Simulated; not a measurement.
# BN (P6_3mc): phonon inputs changed, part 2 of 3

Wanted: the effect of changed and faulty phonon settings on BN (P6_3mc).

DFT PBE+D3(BJ), scalar-relativistic, plane waves, PAW; PAW set soft_1.

So far. Step 2 (Zone-centre response): Before it was imposed, the acoustic sum rule was missed by 2.6e-5 eV/Å² and the charge sum rule by 1.2e-5 e. Small misses are needed for a sound result but don't prove that mesh and cutoff are converged. The lowest optical mode is real, 473 cm⁻¹.

## (3) The dispersion

Stability and thermal properties need the whole zone. Linear response on a 6×6×4 q mesh gives force constants as far as a supercell of that size would, and the tensors from the zone-centre run are typed in so that the long-range dipole term is interpolated apart.

input.yaml reads:

```yaml
crystal:
  lattice:
    - [2.5411685628, 0.0, 0.0]
    - [-1.2705842814, 2.2007165306, 0.0]
    - [0.0, 0.0, 4.2028638761]
  atoms:
    - { symbol: B, position: [0.6666666667, 0.3333333333, 0.9997643597] }
    - { symbol: B, position: [0.3333333333, 0.6666666667, 0.4997643597] }
    - { symbol: "N", position: [0.6666666667, 0.3333333333, 0.6252356403] }
    - { symbol: "N", position: [0.3333333333, 0.6666666667, 0.1252356403] }
kpoints:
  mp_grid: { grid: [12, 12, 8] }
hamiltonian:
  xc: pbe
  dispersion: d3bj
  pseudopotentials: { kind: paw, paw: { folder: soft_1 } }
scf:
  occupations: { method: fixed }
output:
  eigenvalues: true
phonons:
  method: dfpt
  qmesh: [6, 6, 4]
  temperatures: { t_max: 1000, t_step: 50 }
  qpath:
    path:
      - [[0.0, 0.0, 0.0], [0.5, 0.0, 0.0], [0.33333333, 0.33333333, 0.0], [0.0, 0.0, 0.0], [0.0, 0.0, 0.5], [0.5, 0.0, 0.5], [0.33333333, 0.33333333, 0.5], [0.0, 0.0, 0.5]]
      - [[0.5, 0.0, 0.5], [0.5, 0.0, 0.0]]
      - [[0.33333333, 0.33333333, 0.5], [0.33333333, 0.33333333, 0.0]]
    npoints: 10
  non_analytic_term:
    high_frequency_dielectric_tensor: [[4.5547, 0.0, 0.0], [0.0, 4.5547, 0.0], [0.0, 0.0, 4.7159]]
    born_effective_charges:
      - { species: B, tensor: [[1.8428, 0.0, 0.0], [0.0, 1.8428, 0.0], [0.0, 0.0, 1.9413]] }
      - { species: B, tensor: [[1.8428, 0.0, 0.0], [0.0, 1.8428, 0.0], [0.0, 0.0, 1.9413]] }
      - { species: "N", tensor: [[-1.8428, 0.0, 0.0], [0.0, -1.8428, 0.0], [0.0, 0.0, -1.9413]] }
      - { species: "N", tensor: [[-1.8428, 0.0, 0.0], [0.0, -1.8428, 0.0], [0.0, 0.0, -1.9413]] }
    source: "zone-centre run at this cell"
```

The run is started by

```console
$ dft run input.yaml --threads 4 --pin off --max-ram 10240MiB --backend cpu --events-out ev --progress --plain --runs-dir out
```

Numbers of over 12 decimals in the logs are rounded to 6 here.

Output:

```text
Warning: phonons: the dynamical matrix that this run interpolates holds no multipole term above the dipole-dipole one, and a site of this crystal is no centre of inversion, so its interpolated transverse optical and acoustic branches and sound speeds can stay off near Gamma, and the density of states and the thermodynamics with them. What a run solves at a wave vector of phonons.qpoints, Gamma apart, where the deck admits one, is free of this, and under fd what a larger phonons.supercell samples
[...]
Crystal: 4 atoms, lattice volume = 23.504 Å³
Basis set: ecut = 420 eV, 465 PW (Γ), exchange–correlation on 36×36×60 points (8 copies of the dense FFT grid, shifted against one another)
Bands: 12, of which v1, the nominal top of the filled ones, is band 8 counted from 1 (7 counted from 0)
Symmetry: 12 space group operations
k-points: 95 of 1152 (time reversal used)
[...]
SCF iter   1: F=—  HF=-1086.664138 eV  |F-HF|=—  |Δ(HF+E_count)|=         —  Δρ=1.47e-1  dr2=4.12e0  ethr=3.10e-3  ⟨swp⟩=4.0  Hψ=5174  notcnv=0  defer=90
[...]
SCF iter   8: F=-1085.326254 eV  HF=-1085.326254 eV  |F-HF|=6.82e-13  |Δ(HF+E_count)|=   1.01e-9  Δρ=1.08e-7  dr2=1.86e-12  ethr=1.00e-12  ⟨swp⟩=5.6  Hψ=7211  notcnv=0
SCF 1 converged in 8 iterations: F = -1085.326254 eV  dr2 = 1.86e-12
[...]
NSCF: frozen V_eff on 95 k-points
[...]
DFPT response loops at q = (0, 0, 0) (fractional): preconditioner auto → none (the input reference at scf.mixing.eps_inf says where Resta's filter doesn't serve); β = 0.50; Broyden in place of MSR1
[...]
SCF converged after 8 iterations
Free energy (F): -1085.326254 eV
[...]
Internal energy: -1085.326254 eV  (E = F + TS)
E sigma→0 (E₀):  -1085.326254 eV
Fermi energy:    11.410837 eV
[...]
--- Band table (eV; the first three rows and the last of 95) ---
  k-point 0: bands = [... 4 lower, 9.2739, 11.1382, 11.4108, 11.4108, 19.8134, 19.8134, 20.0541, 20.9956]
  k-point 1: bands = [... 4 lower, 9.3406, 10.6148, 11.3090, 11.3090, 19.9273, 19.9273, 20.2820, 20.9925]
  k-point 2: bands = [... 4 lower, 9.5355, 9.5355, 11.0312, 11.0312, 20.2535, 20.2535, 20.6727, 20.9847]
  k-point 94: bands = [... 4 lower, 3.6370, 3.6370, 8.3602, 8.3602, 20.7838, 20.7838, 21.6275, 21.6275]
--- Phonons (Γ-DFPT): 4 representative perturbations + reference (Σ response iterations 12) ---
  ASR residual: 2.587e-5 → 0.000e0 eV/Å²; symmetrization residual: 3.269e-6 eV/Å²
[...]
ASR residual per site (eV/Å²): 2.59e-5 2.59e-5 1.16e-5 1.16e-5
[...]
--- Phonons (arbitrary-q DFPT): 21 irreducible q on the 6×6×4 mesh ---
  q = [0.0000, 0.0000, 0.0000] (star 1, of the zone-centre solve; hermiticity 1.72e-7, symmetrization 5.34e-15): -0.00 0.00 0.00 473.45 473.45 958.91 958.91 969.79 1024.62 1057.99 1057.99 1120.61
  q = [0.0000, 0.0000, 0.2500] (star 2, 4 solved perturbations in 1744 linear systems a pass and spin channel, the states on 624 of 1152 k-point pairs; hermiticity 1.39e-7, symmetrization 1.53e-11): 188.10 188.10 337.76 439.96 439.96 861.21 974.33 974.33 1044.51 1044.51 1171.19 1255.84
[...]
q = [0.0000, 0.1667, 0.0000] (star 6, 12 solved perturbations on 624 of 1152 k-point pairs; hermiticity 2.42e-8, symmetrization 3.82e-9): 245.79 253.91 399.53 541.60 627.97 941.55 954.21 977.13 1011.26 1041.13 1079.41 1264.32
[...]
sum rule: each row above includes the acoustic sum rule's correction from the zone centre's row sums; it moved no ω² by more than (0.81 cm⁻¹)²
  mesh force constants: q→R imaginary residual 1.27e-16; ASR residual 2.587e-5 → 0.000e0 eV/Å²; symmetrization residual 2.132e-14 eV/Å²
  interpolated dispersion: 94 rows × 12 modes
  density of states and harmonic sums: on the 30×30×16 q-mesh, interpolated from the force constants of a 6×6×4 supercell (with the dipole–dipole term of supplied tensors)
  largest difference from the sums on the solved wave vectors: F 3.30e-3 eV, S 5.13e-6 and C_V 1.75e-6 eV/K
  zero-point energy: 0.629579 eV/cell   skipped modes (ω ≤ 0): 3   left out of the sums: 1.74e-5 of the cell's modes: C_V's classical limit lies that fraction below 3 k_B per atom; for a crystal, a wire or a layer, F and S can be off by more, and a phonons.interpolated_qmesh denser along its periods is the remedy for the sampling
```

The job ended after 7 min (4 threads of Intel Xeon Platinum 8375C at 2.90GHz (Ice Lake), shared host; peak memory 1.4 GiB; 27 min of CPU time).

This step gave:

```
lowest frequency on the path                            : 0 cm⁻¹
highest frequency on the path or at a solved wavevector : 1277 cm⁻¹
mean frequency                                          : 846.3 cm⁻¹
Debye temperature (second moment)                       : 1629 K
logarithmic mean frequency                              : 807.5 cm⁻¹
lowest mode on the q mesh (acoustic modes at Γ apart)   : 188.1 cm⁻¹
zero-point energy per atom                              : 157.4 meV
heat capacity at 300 K                                  : 8.145 J/(mol atoms K)
vibrational entropy at 300 K                            : 3.413 J/(mol atoms K)
```

Frequencies (cm⁻¹) solved at each irreducible wavevector; negative means imaginary. Frequencies by wavevector, by row:

```csv
q in reciprocal lattice units,star,mode 1,mode 2,mode 3,mode 4,mode 10,mode 11,mode 12
0 0 0,1,0,0,0,473.4,1058,1058,1121
0 0 0.25,2,188.1,188.1,337.8,440,1044,1171,1256
0 0 -0.5,1,341.8,341.8,341.8,341.8,1010,1226,1226
0 0.1667 0,6,245.8,253.9,399.5,541.6,1041,1079,1264
0 0.1667 0.25,12,315.7,348,480.6,510.8,1028,1142,1256
0 0.1667 -0.5,6,426.3,426.3,500.5,500.5,1008,1216,1216
0 0.3333 0,6,422.4,472.1,644.9,711.2,1011,1048,1216
0 0.3333 0.25,12,461.8,493,616.2,744.5,997.4,1104,1218
0 0.3333 -0.5,6,544.2,544.2,597.6,597.6,980.3,1186,1186
0 -0.5 0,3,479.5,601.6,686.6,833.1,1019,1091,1121
0 -0.5 0.25,6,514.4,589.2,658.2,722.8,1011,1124,1130
0 -0.5 -0.5,3,589.7,589.7,619.6,619.6,1010,1146,1146
0.1667 0.1667 0,6,415.9,448.3,599.5,670.1,1018,1050,1224
0.1667 0.1667 0.25,12,447,484.5,627.2,674.1,1011,1107,1224
0.1667 0.1667 -0.5,6,553.6,553.6,582.7,582.7,983.3,1189,1189
0.1667 0.3333 0,12,580.1,596.4,761.2,787.5,1005,1028,1133
0.1667 0.3333 0.25,24,557.5,623.8,709.8,751.7,1011,1059,1141
0.1667 0.3333 -0.5,12,590.7,590.7,692.5,692.5,988,1126,1126
0.3333 0.3333 0,2,731,731,762.1,795.3,1006,1006,1048
0.3333 0.3333 0.25,4,645.7,645.7,782.1,870.4,1031,1031,1038
0.3333 0.3333 -0.5,2,595.8,595.8,829.4,829.4,1016,1048,1048
```

Symmetry leaves 21 wavevectors to solve. The lowest mode among them, the acoustic zeros apart, lies at q = (0, 0, 0.25) and is real, 188 cm⁻¹.

## (4) Test: a supercell key

The change under test: a supercell key. Against the base run the input also has no typed dielectric and Born tensors, no q mesh and a cap on SCF iterations.

This step: DFT PBE+D3(BJ), scalar-relativistic, plane waves, PAW.

input.yaml, the sections that differ from step 3:

```yaml
scf:
  occupations: { method: fixed }
  max_iter: 80
phonons:
  method: dfpt
  supercell: [2, 2, 2]
# crystal, kpoints, hamiltonian, output: as in step 3
```

Output:

```text
Error: invalid value for `phonons.supercell`: set with method: dfpt — a finite-displacement knob: the key is read under method: fd alone, which displaces atoms in that supercell; dfpt displaces nothing. How far the force constants reach is set under fd by supercell's repeats or qmesh's divisions, and under dfpt by the divisions of qmesh, the mesh of wave vectors that it solves, the costly one; without qmesh dfpt forms no density of states and no thermodynamic sums. Remove supercell
```

Wall time 0.02 s (4 threads); peak memory 0.068 GiB.

The input was rejected at the start.

The program's message: “Error: invalid value for `phonons.supercell`: set with method: dfpt — a finite-displacement knob: the key is read under method: fd alone, which displaces atoms in that supercell; dfpt displaces nothin …”

The fault put into the input: a supercell asked of linear response.

## (5) Test: first element's mass doubled

The change under test: first element's mass doubled. Force constants stay, and frequencies scale with the masses. Against the base run the input also has a 2×2×2 q mesh and no typed dielectric and Born tensors.

This step: DFT PBE+D3(BJ), scalar-relativistic, plane waves, PAW; PAW set soft_1.

input.yaml, the sections that differ from step 4:

```yaml
scf:
  occupations: { method: fixed }
phonons:
  method: dfpt
  qmesh: [2, 2, 2]
  temperatures: { t_max: 1000, t_step: 50 }
  qpath:
    path:
      - [[0.0, 0.0, 0.0], [0.5, 0.0, 0.0], [0.33333333, 0.33333333, 0.0], [0.0, 0.0, 0.0], [0.0, 0.0, 0.5], [0.5, 0.0, 0.5], [0.33333333, 0.33333333, 0.5], [0.0, 0.0, 0.5]]
      - [[0.5, 0.0, 0.5], [0.5, 0.0, 0.0]]
      - [[0.33333333, 0.33333333, 0.5], [0.33333333, 0.33333333, 0.0]]
    npoints: 10
  masses: [{ species: B, mass: 21.62 }]
# crystal, kpoints, hamiltonian, output: as in step 4
```

Output:

```text
[...]
Crystal: 4 atoms, lattice volume = 23.504 Å³
Basis set: ecut = 420 eV, 465 PW (Γ), exchange–correlation on 36×36×60 points (8 copies of the dense FFT grid, shifted against one another)
Bands: 12, of which v1, the nominal top of the filled ones, is band 8 counted from 1 (7 counted from 0)
Symmetry: 12 space group operations
k-points: 95 of 1152 (time reversal used)
[...]
SCF iter   1: F=—  HF=-1086.664138 eV  |F-HF|=—  |Δ(HF+E_count)|=         —  Δρ=1.47e-1  dr2=4.12e0  ethr=3.10e-3  ⟨swp⟩=4.0  Hψ=5174  notcnv=0  defer=90
[...]
SCF iter   8: F=-1085.326254 eV  HF=-1085.326254 eV  |F-HF|=6.82e-13  |Δ(HF+E_count)|=   1.01e-9  Δρ=1.08e-7  dr2=1.86e-12  ethr=1.00e-12  ⟨swp⟩=5.6  Hψ=7211  notcnv=0
SCF 1 converged in 8 iterations: F = -1085.326254 eV  dr2 = 1.86e-12
[...]
k-points: 320 of 1152 (irreducible under 2 space group operations, time reversal used)
[...]
iter 1 solved again at ethr=2.68e-8 eV; its pass at ethr=3.10e-3 eV (dr2=4.28e-6 eV) is discarded
SCF iter   1: F=—  HF=-1085.326254 eV  |F-HF|=—  |Δ(HF+E_count)|=         —  Δρ=2.00e-7  dr2=3.74e-12  ethr=2.68e-8  ⟨swp⟩=3.0  Hψ=29534  notcnv=0  defer=603
eigensolver tolerance schedule: the retry pair's looser diagonalisation over-reported the residual by 1145581.64 of it (diagonalisation noise at an unbounded share of the residual, at the tolerance the schedule requests for it); recorded, not acted on — ethr = c·dr2/N_el stays at c = 1.0e-1
[...]
SCF iter   2: F=—  HF=-1085.326254 eV  |F-HF|=—  |Δ(HF+E_count)|=   1.49e-7  Δρ=1.22e-7  dr2=2.27e-12  ethr=1.00e-12  ⟨swp⟩=5.4  Hψ=15836  notcnv=0
SCF iter   3: F=-1085.326254 eV  HF=-1085.326254 eV  |F-HF|=2.27e-13  |Δ(HF+E_count)|=  6.82e-13  Δρ=4.89e-8  dr2=1.87e-13  ethr=1.00e-12  ⟨swp⟩=1.0  Hψ=8960  notcnv=0
SCF 2 converged in 3 iterations: F = -1085.326254 eV  dr2 = 1.87e-13
[...]
SCF converged after 8 iterations
Free energy (F): -1085.326254 eV
[...]
Internal energy: -1085.326254 eV  (E = F + TS)
E sigma→0 (E₀):  -1085.326254 eV
Fermi energy:    11.410837 eV
[...]
--- Band table (eV; the first three rows and the last of 95) ---
  k-point 0: bands = [... 4 lower, 9.2739, 11.1382, 11.4108, 11.4108, 19.8134, 19.8134, 20.0541, 20.9956]
  k-point 1: bands = [... 4 lower, 9.3406, 10.6148, 11.3090, 11.3090, 19.9273, 19.9273, 20.2820, 20.9925]
  k-point 2: bands = [... 4 lower, 9.5355, 9.5355, 11.0312, 11.0312, 20.2535, 20.2535, 20.6727, 20.9847]
  k-point 94: bands = [... 4 lower, 3.6370, 3.6370, 8.3602, 8.3602, 20.7838, 20.7838, 21.6275, 21.6275]
[...]
ASR residual: 2.585e-5 → 0.000e0 eV/Å²; symmetrization residual: 3.096e-6 eV/Å²
[...]
ASR residual per site (eV/Å²): 2.58e-5 2.58e-5 1.17e-5 1.17e-5
[...]
Unit cell's response to a homogeneous field, on a k mesh of 12×12×8: 2 representative field directions (Σ response iterations 13)
  ε∞ (high-frequency dielectric tensor):
        4.554675     0.000000     0.000000
        0.000000     4.554675     0.000000
        0.000000     0.000000     4.715939
  ε⁰ (static dielectric tensor): not given — the deck does not say what the cell's rigid motions are, and on a molecule in a box or a wire the rigid rotations would enter the sum over the modes at Γ. For a crystal or a slab, whose only rigid motions are the translations, set phonons.rigid_motions: translations.
  Born effective charges Z* (e; rows j = field, columns β = displacement):
    site 0:
         1.84282    0.00000   -0.00000
        -0.00000    1.84282    0.00000
        -0.00000    0.00000    1.94127
    site 1:
         1.84282   -0.00000    0.00000
        -0.00000    1.84282    0.00000
         0.00000    0.00000    1.94127
    site 2:
        -1.84282   -0.00000    0.00000
         0.00000   -1.84282   -0.00000
        -0.00000   -0.00000   -1.94127
    site 3:
        -1.84282    0.00000   -0.00000
         0.00000   -1.84282   -0.00000
         0.00000   -0.00000   -1.94127
  Z* charge neutrality: 1.252e-5 e pre-enforcement
[...]
optical modes at Γ without the LO–TO term, one row a degenerate level:
      ω (cm⁻¹)  modes    IR ((D/Å)²/amu)
        392.05      2             0.0000
        755.42      1             0.0000
        818.84      2             0.0000
        868.09      1            20.4570
        896.36      2            36.8695
       1017.26      1             0.0000
  optical modes at Γ + LO–TO along q̂ = [1.0000, 0.0000, 0.0000]:
      ω (cm⁻¹)  modes    IR ((D/Å)²/amu)
        392.05      2             0.0000
        755.42      1             0.0000
        818.84      2             0.0000
        868.09      1            20.4570
        896.36      1            18.4348
       1017.26      1             0.0000
       1082.00      1            18.4348
  optical modes at Γ + LO–TO along q̂ = [0.0000, 1.0000, 0.0000]:
      ω (cm⁻¹)  modes    IR ((D/Å)²/amu)
        392.05      2             0.0000
        755.42      1             0.0000
        818.84      2             0.0000
        868.09      1            20.4570
        896.36      1            18.4348
       1017.26      1             0.0000
       1082.00      1            18.4348
  optical modes at Γ + LO–TO along q̂ = [0.0000, 0.0000, 1.0000]:
      ω (cm⁻¹)  modes    IR ((D/Å)²/amu)
        392.05      2             0.0000
        755.42      1             0.0000
        818.84      2             0.0000
        896.36      2            36.8695
       1017.26      1             0.0000
       1071.08      1            20.4570
--- Phonons (arbitrary-q DFPT): 4 irreducible q on the 2×2×2 mesh ---
[...]
interpolated dispersion: 94 rows × 12 modes
[...]
```

It took 29 s on 4 threads; peak memory 0.9 GiB.

Numbers from this step:

| Item | Value |
| --- | --- |
| sum-rule residual before enforcement | 2.58e-5 eV/Å² |
| miss of the charge sum rule | 1.25e-5 e |
| highest frequency on the path or at a solved wavevector | 1082 cm⁻¹ |
| mean frequency | 716.9 cm⁻¹ |
| highest optical mode at the zone centre (no LO-TO term) | 1017 cm⁻¹ |
| lowest optical zone-centre mode | 392.1 cm⁻¹ |
| top of the zone-centre spectrum with the field | 1082 cm⁻¹ |
| lowest mode on the q mesh (acoustic modes at Γ apart) | 284.6 cm⁻¹ |
| edges of the widest gap between branches, on path and mesh | 755.4, 811.8 cm⁻¹ |

Frequencies (cm⁻¹) solved at each irreducible wavevector; negative means imaginary. Frequencies by wavevector, by row:

```csv
q in reciprocal lattice units,star,mode 1,mode 2,mode 3,mode 4,mode 10,mode 11,mode 12
0 0 0,1,0,0,0,392.1,896.4,896.4,1017
0 0 -0.5,1,284.6,284.6,284.6,284.6,858.2,1053,1053
0 -0.5 0,3,394.9,481.2,535.2,612.8,905,982.8,1012
0 -0.5 -0.5,3,475.1,475.1,491.3,491.3,885.8,1002,1002
```

With first element's mass doubled the lowest optical mode at Γ goes from 473.4 to 392.1 cm⁻¹ and the highest from 1120.6 to 1017.3 cm⁻¹.

(Continued in part 3 of 3.)

[Logs are printed without paths, hosts, clocks, repeated set-up lines and the standing remarks that a program may print on its own settings, such as how far it seeks lower states.]

[Hosts, paths, dates, database ids (printed as entryN), source tags and the programs' standing remarks are cut or masked in the printed files.]
